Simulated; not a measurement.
**Si3N4 (P6_3/m): P_Si, q = 0**

One charge state (0) of a substitutional impurity in Si3N4 (P6_3/m), run in a cell of 126 host atoms with 1 Si taken out and 1 P put in.

Calculated with an electronic-structure code; plane-wave PAW DFT, PBEsol; relaxation and single points of a defect supercell.

### 1. The starting structure

The cell holds 126 atoms: 53 Si, 72 N and 1 P. Cell: a = 13.206 Å, b = 13.206 Å, c = 8.731 Å, α = 90.0°, β = 90.0°, γ = 120.0°. It derives from Si3N4 (space group P6_3/m). Nearest the centre at fractional (0.353, 0.473, 0.583): P44 at 0.00 Å, N62 at 1.73 Å, N113 at 1.74 Å, N71 at 1.74 Å, N67 at 1.74 Å, Si86 at 2.91 Å, Si2 at 2.91 Å, Si56 at 3.00 Å.

Screening for the image-charge correction: ε∞ = (4.29, 4.29, 4.37), ε0 = (8.29, 8.29, 8.25), from a response run on this crystal (DFPT, PBEsol) at that run's own cell.

The cell's shortest repeat is 8.7 Å.

The run is spin-polarised, with the moment locked to 1 μB.

### 2. Relaxing the atoms, PBEsol

Each atom starts 0.05 Å or so off its site in a random direction: a symmetric start keeps its symmetry, and would miss off-centre moves and Jahn–Teller distortions. Forces are taken at one point at (¼, ¼, ¼). The electron count is odd, so at least one spin is unpaired; this run locks the moment at 1 μB.

q0_M1.relax/input.yaml

```yaml
crystal:
  lattice:
    - [11.43668588, 6.60297367, 0.0]
    - [-11.43668588, 6.60297367, 0.0]
    - [0.0, 0.0, 2.91025578]
  atoms:
    - { symbol: Si, position: [0.01950046, 0.80655545, 0.75] }
    - { symbol: Si, position: [0.3528338, 0.47322211, 0.75] }
    - { symbol: Si, position: [0.68616713, 0.13988878, 0.75] }
    - { symbol: Si, position: [0.21294502, 0.01950046, 0.25] }
    - { symbol: Si, position: [0.54627835, 0.68616713, 0.25] }
    - { symbol: Si, position: [0.87961168, 0.3528338, 0.25] }
    - { symbol: Si, position: [0.13988878, 0.45372165, 0.25] }
    - { symbol: Si, position: [0.47322211, 0.12038832, 0.25] }
    - { symbol: Si, position: [0.80655545, 0.78705498, 0.25] }
    - { symbol: Si, position: [0.19344455, 0.21294502, 0.75] }
    - { symbol: Si, position: [0.52677789, 0.87961168, 0.75] }
    - { symbol: Si, position: [0.86011122, 0.54627835, 0.75] }
    - { symbol: Si, position: [0.12038832, 0.6471662, 0.75] }
    - { symbol: Si, position: [0.45372165, 0.31383287, 0.75] }
    - { symbol: Si, position: [0.78705498, 0.98049954, 0.75] }
    - { symbol: Si, position: [0.31383287, 0.86011122, 0.25] }
    - { symbol: Si, position: [0.6471662, 0.52677789, 0.25] }
    - { symbol: Si, position: [0.98049954, 0.19344455, 0.25] }
    - { symbol: "N", position: [0.0, 0.66666667, 0.75] }
    - { symbol: "N", position: [0.33333333, 0.33333333, 0.75] }
    - { symbol: "N", position: [0.66666667, 0.0, 0.75] }
    - { symbol: "N", position: [0.0, 0.33333333, 0.25] }
    - { symbol: "N", position: [0.33333333, 0.0, 0.25] }
    - { symbol: "N", position: [0.66666667, 0.66666667, 0.25] }
    - { symbol: "N", position: [0.21345843, 0.45653274, 0.75] }
    - { symbol: "N", position: [0.54679176, 0.12319941, 0.75] }
    - { symbol: "N", position: [0.8801251, 0.78986608, 0.75] }
    - { symbol: "N", position: [0.09025902, 0.8801251, 0.25] }
    - { symbol: "N", position: [0.42359235, 0.54679176, 0.25] }
    - { symbol: "N", position: [0.75692569, 0.21345843, 0.25] }
    - { symbol: "N", position: [0.12319941, 0.57640765, 0.25] }
    - { symbol: "N", position: [0.45653274, 0.24307431, 0.25] }
    - { symbol: "N", position: [0.78986608, 0.90974098, 0.25] }
    - { symbol: "N", position: [0.21013392, 0.09025902, 0.75] }
    - { symbol: "N", position: [0.54346726, 0.75692569, 0.75] }
    - { symbol: "N", position: [0.87680059, 0.42359235, 0.75] }
    - { symbol: "N", position: [0.1198749, 0.21013392, 0.25] }
    - { symbol: "N", position: [0.45320824, 0.87680059, 0.25] }
    - { symbol: "N", position: [0.78654157, 0.54346726, 0.25] }
    - { symbol: "N", position: [0.24307431, 0.78654157, 0.75] }
    - { symbol: "N", position: [0.57640765, 0.45320824, 0.75] }
    - { symbol: "N", position: [0.90974098, 0.1198749, 0.75] }
  supercell: [1, 1, 3]
  defects: [{ substitution: { at: 43, symbol: P } }]
basis:
  ecutwfc: 420
  xc_grid: 2
hamiltonian:
  xc: pbesol
  pseudopotentials: { kind: paw, paw: { folder: soft_1 }, xc_functional: pbe }
kpoints:
  mp_grid: { grid: [1, 1, 1], shift: [0.25, 0.25, 0.25] }
magnetization:
  spin_polarized: true
  initial_magnetization: 1
  spin_locking: { lock_magnetization: hard }
scf:
  occupations: { method: fixed }
  max_iter: 80
output:
  forces: true
  charged_corrections: { epsilon: [4.29, 4.29, 4.37], static_epsilon: [8.29, 8.29, 8.25] }
relax:
  f_tol: 0.02
  max_steps: 80
  random_displacement: { amplitude: 0.05, seed: 7675 }
checkpoint:
  write: "../q0_M1.relax.run"
  compress: false
  write_wavefunctions: true
  write_every: 100000
```

Run with:

```sh
dft run input.yaml --threads 8 --pin off --max-ram 22609MiB --backend cpu --events-out ev --progress --plain --runs-dir out
```

Numbers of over 12 decimals in the logs are rounded to 6 here.

Output:

```text
[... repeated set-up lines and file paths are left out, and long positions are rounded to six places ...]
Engine: dft, aarch64-unknown-linux-gnu
Pseudopotentials: kind: paw
Pseudopotential: Si, paw, valence charge 4, recommended cutoff 420 eV (normal), soft_1/Si.paw
Pseudopotential: N, paw, valence charge 5, recommended cutoff 420 eV (normal), soft_1/N.paw
Pseudopotential: P, paw, valence charge 5, recommended cutoff 420 eV (normal), soft_1/P.paw
Functional definition: PBEsol
  exchange = pbesol_x
  correlation = pbesol_c
Crystal: 126 atoms, lattice volume = 1318.628 Å³
Basis set: ecut = 420 eV, 25805 PW (Γ), exchange–correlation on 180×180×120 points (8 copies of the dense FFT grid, shifted against one another)
Bands: 415, of which v1, the nominal top of the filled ones, is band 289 counted from 1 (288 counted from 0)
Symmetry: 1 space group operations
k-points: 1
Non-local potential: Si, projectors of the file, l = 0: 2, l = 1: 2, l = 2: 1
Non-local potential: N, projectors of the file, l = 0: 2, l = 1: 2, l = 2: 1
Non-local potential: P, projectors of the file, l = 0: 2, l = 1: 2, l = 2: 1
PAW form: soft (Blöchl's): semilocal exchange-correlation on the pseudo side does not see the compensation charge
PAW frozen core: Si, regenerated for the run's functional, and the local potential with it (the file was generated under x = pbe(κ = 0.804, μ = 0.219515), c = pbe(β = 0.066725))
PAW frozen core: N, regenerated for the run's functional, and the local potential with it (the file was generated under x = pbe(κ = 0.804, μ = 0.219515), c = pbe(β = 0.066725))
PAW frozen core: P, regenerated for the run's functional, and the local potential with it (the file was generated under x = pbe(κ = 0.804, μ = 0.219515), c = pbe(β = 0.066725))
PAW one-centre angular grid: Si, 110 points (default); XC on 64 Gauss nodes
PAW one-centre angular grid: N, 110 points (default); XC on 64 Gauss nodes
PAW one-centre angular grid: P, 110 points (default); XC on 64 Gauss nodes
Initial density: superposition of atomic densities (chi_scale 0.1, normalization cell, long waves kept (reshape's long-wave potential 0.22 eV rms))
Starting moments: Σ|m| = 1 μB on 126 of 126 sites
Initial wavefunctions: pseudopotential atomic-orbital guess
Functional: x = pbesol(κ = 0.804, μ = 0.123457), c = pbesol(β = 0.046)
SCF iter   1: F=—  HF=-61171.113167 eV  |F-HF|=—  |Δ(HF+E_count)|=         —  Δρ=7.44e-2 (↑7.41e-2 ↓7.44e-2)  dr2=3.11e2  dr2_m=3.93e-3  M=1.000 μB ∫|m|=1.001 μB  β_m=0.30  ethr=3.10e-3  ⟨swp⟩=7.0  Hψ=3333  notcnv=0  defer=242
preconditioner: auto → Resta (q_TF=auto, 2.377 Å⁻¹)  ε∞=3.6  [insulator: Δε(μ)=0.019 eV  Ē_g=15.361 eV  n_scr=282 (ndim 8)  ℏωp=24.6 eV  f_vac=0.009  ε∞_Penn≈3.6]
spin=Collinear: Resta preconditioning applied to the charge; magnetization (m = ρ↑ − ρ↓) channel mixes plain (no charge-response kernel on spin).
SCF iter   2: F=—  HF=-61096.232805 eV  |F-HF|=—  |Δ(HF+E_count)|=    7.49e1  Δρ=3.80e-2 (↑3.75e-2 ↓3.80e-2)  dr2=7.79e1  dr2_m=1.59e-2  M=1.000 μB ∫|m|=1.004 μB  β_m=0.44  ethr=3.10e-3  ⟨swp⟩=3.0  Hψ=1443  notcnv=0  defer=245
SCF iter   3: F=—  HF=-61074.273932 eV  |F-HF|=—  |Δ(HF+E_count)|=    2.20e1  Δρ=1.40e-2 (↑1.40e-2 ↓1.40e-2)  dr2=5.52e0  dr2_m=2.26e-2  M=1.000 μB ∫|m|=1.166 μB  β_m=0.69  ethr=3.10e-3  ⟨swp⟩=5.0  Hψ=1318  notcnv=0  defer=246
SCF iter   4: F=—  HF=-61073.433527 eV  |F-HF|=—  |Δ(HF+E_count)|=   8.40e-1  Δρ=2.81e-3 (↑2.81e-3 ↓2.23e-3)  dr2=3.47e-1  dr2_m=7.30e-3  M=1.000 μB ∫|m|=1.097 μB  β_m=0.64  ethr=9.56e-4  ⟨swp⟩=4.0  Hψ=1368  notcnv=0  defer=247
SCF iter   5: F=—  HF=-61073.413987 eV  |F-HF|=—  |Δ(HF+E_count)|=   1.95e-2  Δρ=8.77e-4 (↑8.77e-4 ↓8.63e-4)  dr2=4.20e-2  dr2_m=3.53e-4  M=1.000 μB ∫|m|=1.084 μB  β_m=0.77  ethr=6.02e-5  ⟨swp⟩=5.5  Hψ=1045  notcnv=0  defer=249
SCF iter   6: F=—  HF=-61073.434293 eV  |F-HF|=—  |Δ(HF+E_count)|=   2.03e-2  Δρ=4.25e-4 (↑4.25e-4 ↓3.53e-4)  dr2=1.06e-2  dr2_m=1.36e-4  M=1.000 μB ∫|m|=1.074 μB  β_m=0.85  ethr=7.27e-6  ⟨swp⟩=4.5  Hψ=1181  notcnv=0  defer=249
SCF iter   7: F=—  HF=-61073.441579 eV  |F-HF|=—  |Δ(HF+E_count)|=   7.29e-3  Δρ=1.82e-4 (↑1.82e-4 ↓1.68e-4)  dr2=1.66e-3  dr2_m=1.47e-5  M=1.000 μB ∫|m|=1.071 μB  β_m=0.81  ethr=1.83e-6  ⟨swp⟩=3.5  Hψ=1306  notcnv=0  defer=249
SCF iter   8: F=—  HF=-61073.441713 eV  |F-HF|=—  |Δ(HF+E_count)|=   1.34e-4  Δρ=6.87e-5 (↑6.87e-5 ↓6.17e-5)  dr2=2.78e-4  dr2_m=2.16e-6  M=1.000 μB ∫|m|=1.071 μB  β_m=0.85  ethr=2.88e-7  ⟨swp⟩=2.5  Hψ=1285  notcnv=0  defer=249
SCF iter   9: F=—  HF=-61073.442006 eV  |F-HF|=—  |Δ(HF+E_count)|=   2.94e-4  Δρ=2.98e-5 (↑2.98e-5 ↓2.60e-5)  dr2=4.88e-5  dr2_m=8.14e-7  M=1.000 μB ∫|m|=1.070 μB  β_m=0.82  ethr=4.82e-8  ⟨swp⟩=2.5  Hψ=1168  notcnv=0  defer=249
SCF iter  10: F=-61073.442045 eV  HF=-61073.442042 eV  |F-HF|=2.75e-6  |Δ(HF+E_count)|=   3.62e-5  Δρ=7.96e-6 (↑7.96e-6 ↓7.69e-6)  dr2=3.81e-6  dr2_m=3.90e-8  M=1.000 μB ∫|m|=1.070 μB  ethr=1.73e-9  ⟨swp⟩=5.0  Hψ=2427  notcnv=0
SCF 1 converged in 10 iterations: F = -61073.442045 eV  dr2 = 3.81e-6
  greatest PAW one-centre occupation: 0.808 electrons in one spin orbital (limit 2), on the N atom at site 70 (counted from 0), in its partial waves of l = 0
relax step   1: F+E_penalty+E_count = -61073.44204516 eV  Δ(F+E_penalty+E_count) = +0.000e0 eV  max|allowed force component| = 3.334e0 eV/Å  Δτ_max = 0.0000 Å  (10 SCF iters, dr2 threshold 1.00e-5 eV, accepted)
[... the SCF cycles and remarks between the steps are left out from here to the last step ...]
relax step   2: F+E_penalty+E_count = -61076.42404598 eV  Δ(F+E_penalty+E_count) = -2.982e0 eV  max|allowed force component| = 1.859e0 eV/Å  Δτ_max = 0.0377 Å  (6 SCF iters, dr2 threshold 1.00e-4 eV, accepted)
relax step   3: F+E_penalty+E_count = -61078.19810160 eV  Δ(F+E_penalty+E_count) = -1.774e0 eV  max|allowed force component| = 3.717e-1 eV/Å  Δτ_max = 0.0656 Å  (6 SCF iters, dr2 threshold 1.00e-4 eV, accepted)
relax step   4: F+E_penalty+E_count = -61078.23103483 eV  Δ(F+E_penalty+E_count) = -3.293e-2 eV  max|allowed force component| = 2.728e-1 eV/Å  Δτ_max = 0.0298 Å  (6 SCF iters, dr2 threshold 8.63e-6 eV, accepted)
relax step   5: F+E_penalty+E_count = -61078.24558334 eV  Δ(F+E_penalty+E_count) = -1.455e-2 eV  max|allowed force component| = 2.583e-1 eV/Å  Δτ_max = 0.0338 Å  (6 SCF iters, dr2 threshold 4.65e-6 eV, accepted)
relax step   6: F+E_penalty+E_count = -61078.02087206 eV  Δ(F+E_penalty+E_count) = +2.247e-1 eV  max|allowed force component| = 2.024e0 eV/Å  Δτ_max = 0.1717 Å  (7 SCF iters, dr2 threshold 3.60e-5 eV, rejected (line search))
relax step   7: F+E_penalty+E_count = -61078.25790555 eV  Δ(F+E_penalty+E_count) = -1.232e-2 eV  max|allowed force component| = 1.623e-1 eV/Å  Δτ_max = 0.0187 Å  (9 SCF iters, accepted)
relax step   8: F+E_penalty+E_count = -61078.27613095 eV  Δ(F+E_penalty+E_count) = -1.823e-2 eV  max|allowed force component| = 4.575e-1 eV/Å  Δτ_max = 0.0955 Å  (7 SCF iters, dr2 threshold 1.04e-5 eV, accepted)
relax step   9: F+E_penalty+E_count = -61078.29320669 eV  Δ(F+E_penalty+E_count) = -1.708e-2 eV  max|allowed force component| = 2.506e-1 eV/Å  Δτ_max = 0.0290 Å  (5 SCF iters, dr2 threshold 8.26e-5 eV, accepted)
relax step  10: F+E_penalty+E_count = -61078.30902205 eV  Δ(F+E_penalty+E_count) = -1.582e-2 eV  max|allowed force component| = 3.442e-1 eV/Å  Δτ_max = 0.0522 Å  (6 SCF iters, dr2 threshold 1.89e-5 eV, accepted)
relax step  11: F+E_penalty+E_count = -61078.19317778 eV  Δ(F+E_penalty+E_count) = +1.158e-1 eV  max|allowed force component| = 1.501e0 eV/Å  Δτ_max = 0.1444 Å  (7 SCF iters, dr2 threshold 3.56e-5 eV, rejected (line search))
relax step  12: F+E_penalty+E_count = -61078.32666973 eV  Δ(F+E_penalty+E_count) = -1.765e-2 eV  max|allowed force component| = 7.421e-2 eV/Å  Δτ_max = 0.0702 Å  (8 SCF iters, accepted)
relax step  13: F+E_penalty+E_count = -61078.32785858 eV  Δ(F+E_penalty+E_count) = -1.189e-3 eV  max|allowed force component| = 4.617e-2 eV/Å  Δτ_max = 0.0094 Å  (7 SCF iters, accepted)
relax step  14: F+E_penalty+E_count = -61078.32786636 eV  Δ(F+E_penalty+E_count) = -7.781e-6 eV  max|allowed force component| = 9.619e-2 eV/Å  Δτ_max = 0.0064 Å  (7 SCF iters, accepted)
relax step  15: F+E_penalty+E_count = -61078.32819580 eV  Δ(F+E_penalty+E_count) = -3.294e-4 eV  max|allowed force component| = 2.101e-2 eV/Å  Δτ_max = 0.0041 Å  (4 SCF iters, dr2 threshold 3.58e-6 eV, accepted)
SCF iter   1: F=—  HF=-61078.328729 eV  |F-HF|=—  |Δ(HF+E_count)|=         —  Δρ=3.39e-5 (↑3.39e-5 ↓3.33e-5)  dr2=5.09e-5  dr2_m=1.04e-6  M=1.000 μB ∫|m|=1.060 μB  β_m=0.30  ethr=1.27e-7  ⟨swp⟩=4.5  Hψ=1588  notcnv=0  defer=249
SCF iter   2: F=—  HF=-61078.328232 eV  |F-HF|=—  |Δ(HF+E_count)|=   4.97e-4  Δρ=2.40e-5 (↑2.40e-5 ↓2.36e-5)  dr2=2.34e-5  dr2_m=5.67e-7  M=1.000 μB ∫|m|=1.060 μB  β_m=0.62  ethr=8.82e-9  ⟨swp⟩=1.5  Hψ=847  notcnv=0  defer=249
SCF iter   3: F=—  HF=-61078.328226 eV  |F-HF|=—  |Δ(HF+E_count)|=   6.49e-6  Δρ=3.55e-6 (↑3.55e-6 ↓3.47e-6)  dr2=4.69e-7  dr2_m=1.40e-8  M=1.000 μB ∫|m|=1.060 μB  β_m=0.66  ethr=4.06e-9  ⟨swp⟩=2.5  Hψ=1163  notcnv=0  defer=249
iter 4 did not close the SCF: its close was put off for a magnetic moment that had not settled (scf_convergence_deferred on its scf_iter line)
SCF iter   4: F=-61078.328226 eV  HF=-61078.328226 eV  |F-HF|=1.70e-8  |Δ(HF+E_count)|=   5.68e-8  Δρ=1.45e-6 (↑1.39e-6 ↓1.45e-6)  dr2=7.54e-8  dr2_m=3.08e-9  M=1.000 μB ∫|m|=1.060 μB  β_m=0.74  ethr=1.73e-11  ⟨swp⟩=4.5  Hψ=2426  notcnv=0
SCF iter   5: F=-61078.328226 eV  HF=-61078.328226 eV  |F-HF|=2.54e-9  |Δ(HF+E_count)|=  6.48e-10  Δρ=4.30e-7 (↑4.30e-7 ↓3.61e-7)  dr2=8.58e-9  dr2_m=1.50e-10  M=1.000 μB ∫|m|=1.060 μB  ethr=1.31e-11  ⟨swp⟩=1.5  Hψ=2002  notcnv=0
SCF 16 converged in 5 iterations: F = -61078.328226 eV  dr2 = 8.58e-9
relax step  16: F+E_penalty+E_count = -61078.32822562 eV  Δ(F+E_penalty+E_count) = -2.982e-5 eV  max|allowed force component| = 4.497e-3 eV/Å  Δτ_max = 0.0018 Å  (5 SCF iters, accepted)
NSCF: frozen V_eff on 1 k-points
the band table was solved once a step of the walk had ended and its energy, with any forces and stress, was formed, with the checks that follow a solve (4195 applications of the Hamiltonian). They found nothing against the state; [...]
SCF converged after 5 iterations
Magnetization: 1.0000 μB (289.0000 up, 288.0000 down)
Absolute magnetization: 1.0627 μB (∫|ρ↑−ρ↓|, with the PAW one-centre terms)
Spin contamination: 0.0021 ħ² per cell (⟨S²⟩ above its minimum at these occupations)
Per-site moments (μB) at R_I (Å): [(9.619146541222814e-5, 0.716008), (0.012744, 0.700290), (2.5104809126109506e-5, 0.714510), [... 123 left out ...]
Free energy (F): -61078.328226 eV
Harris-Foulkes:  -61078.328226 eV  (|F-HF|=2.54e-9)
Internal energy: -61078.328226 eV  (E = F + TS)
E sigma→0 (E₀):  -61078.328226 eV
Fermi energy:    11.324288 (↑ 11.324288, ↓ 7.895589) eV
--- Per-component energies (eV) ---
  E_band       = 483.538384
  E_kinetic    = 11977.716032
  E_local      = -18253.898747  (includes V_loc(G=0)·N_el)
  E_nonlocal   = 3679.746169
  E_hartree    = 6413.531980
  E_xc         = -7389.771982
  E_vxc        = -8144.384145  (∫ρ·V_xc dr)
  E_paw        = -35839.129335  (= ΣΔE_a)
  E_vpaw       = -1602.769915  (= ΣTr[D̂ρ^β])
  E_aug_tail   = 0.064411  (compensation charges beyond the density's cutoff)
  E_ewald      = -21670.328680
  E_core_change = 3.741928  (= ΣΔE_core)
  E_smearing   = -0.000000  (= −TS)
  E_closure    = -0.000000  (closes the sum)
  Σ components = -61078.328226   (vs F -61078.328226, Δ=0.00e0)
--- Forces (eV/Å), atoms counted from 1 ---
  atom   1  Si    -0.00016113     0.00059424     0.00029230
  atom   2  Si     0.00032907     0.00279889    -0.00029562
  [... 41 atoms left out ...]
  atom  44  P     -0.00177108     0.00295327     0.00122207
  [... 7 atoms left out ...]
  atom  52  Si     0.00163991     0.00298916    -0.00004846
  [... 3 atoms left out ...]
  atom  56  Si    -0.00132249    -0.00050466    -0.00009912
  [... 5 atoms left out ...]
  atom  62  N      0.00309776    -0.00206977     0.00056288
  [... 4 atoms left out ...]
  atom  67  N     -0.00449667     0.00018258     0.00021958
  [... 3 atoms left out ...]
  atom  71  N     -0.00133629    -0.00072021    -0.00034876
  [... 14 atoms left out ...]
  atom  86  Si     0.00076981     0.00256855    -0.00067392
  [... 2 atoms left out ...]
  atom  89  Si    -0.00057694    -0.00253562     0.00028905
  [... 23 atoms left out ...]
  atom 113  N     -0.00123034    -0.00092556    -0.00058315
  [... 13 atoms left out ...]
  max |Σ_I F_I| component: 3.39e-5 eV/Å
--- Band table (eV) ---
  k-point 0 ↑: bands = ["-10.0138", "-9.7405", "-9.6474", "-9.3658", [... 407 left out ...] "17.1172", "17.1563", "17.1690", "17.1886"]
  k-point 0 ↓: bands = ["-9.9407", "-9.7245", "-9.6466", "-9.3264", [... 407 left out ...] "17.1302", "17.1658", "17.1800", "17.1954"]
--- Relaxed structure (16 steps of the walk, 14 accepted, 0 SCFs on fresh bases) ---
  F+E_penalty+E_count = -61078.32822562 eV   max|allowed force component| = 4.497e-3 eV/Å
  atoms:
    - { symbol: Si, position: [0.019113, 0.806405, 0.250664] }
    - { symbol: Si, position: [0.348687, 0.471620, 0.245024] }
    [... 41 atoms left out ...]
    - { symbol: P, position: [0.366486, 0.481460, 0.583613] }
    [... 7 atoms left out ...]
    - { symbol: Si, position: [0.194154, 0.215582, 0.583602] }
    [... 3 atoms left out ...]
    - { symbol: Si, position: [0.454822, 0.314866, 0.583608] }
    [... 5 atoms left out ...]
    - { symbol: N, position: [0.335821, 0.339956, 0.583613] }
    [... 4 atoms left out ...]
    - { symbol: N, position: [0.223581, 0.458638, 0.583598] }
    [... 3 atoms left out ...]
    - { symbol: N, position: [0.414817, 0.550153, 0.404949] }
    [... 14 atoms left out ...]
    - { symbol: Si, position: [0.348690, 0.471628, 0.922213] }
    [... 2 atoms left out ...]
    - { symbol: Si, position: [0.543906, 0.684729, 0.751305] }
    [... 23 atoms left out ...]
    - { symbol: N, position: [0.414809, 0.550163, 0.762297] }
    [... 13 atoms left out ...]
```

It took 8.5 min on 8 threads of Arm Neoverse V2, shared host; peak memory 5.6 GiB; 65 min of CPU time.

The steps of the relaxation:

```csv
step,energy less that of the first step (eV),largest force component (eV/Å)
1,0.0000,3.3339
2,-2.9820,1.8585
3,-4.7561,0.3717
4,-4.7890,0.2728
5,-4.8035,0.2583
6,-4.5788,2.0240
7,-4.8159,0.1623
8,-4.8341,0.4575
9,-4.8512,0.2506
10,-4.8670,0.3442
11,-4.7511,1.5010
12,-4.8846,0.0742
13,-4.8858,0.0462
14,-4.8858,0.0962
15,-4.8862,0.0210
16,-4.8862,0.0045
```

Relaxation steps 6, 11 were tried and not accepted.

The atoms that moved most (Å, from the sites as typed, ahead of the random displacement, the mean shift of all atoms taken out):

```csv
atom,dx,dy,dz,length
N113,-0.137,-0.034,0.105,0.176
N71,-0.137,-0.034,-0.105,0.176
P44,0.064,0.146,0.000,0.159
N67,0.093,0.082,0.000,0.124
N62,-0.046,0.061,0.000,0.077
Si86,-0.028,-0.037,0.046,0.065
Si2,-0.027,-0.037,-0.046,0.065
N25,0.004,-0.059,-0.025,0.064
```

The largest force component ends at 0.0045 eV/Å, within the tolerance of 0.02 eV/Å. The energy fell by 4.89 eV, counted from the randomly displaced start.

Neighbours of P44 at the end:

```csv
atom,distance (Å)
N62,1.703
N67,1.756
N71,1.756
N113,1.756
Si89,2.924
Si47,2.924
Si56,2.961
Si2,2.963
Si86,2.963
N83,3.020
```

(Continued in part 2 of 2.)

[Logs are printed without paths, hosts, clocks, repeated set-up lines and the standing remarks that a program may print on its own settings, such as how far it seeks lower states.]

[Hosts, paths, dates, database ids (printed as entryN), source tags and the programs' standing remarks are cut or masked in the printed files.]

[A defect's name tells the site on which it was built; relaxed atoms can leave that site.]

[For some hosts the program warned that the k-mesh of the response run may be too coarse for force constants and the static dielectric constant; such warnings are not shown here.]
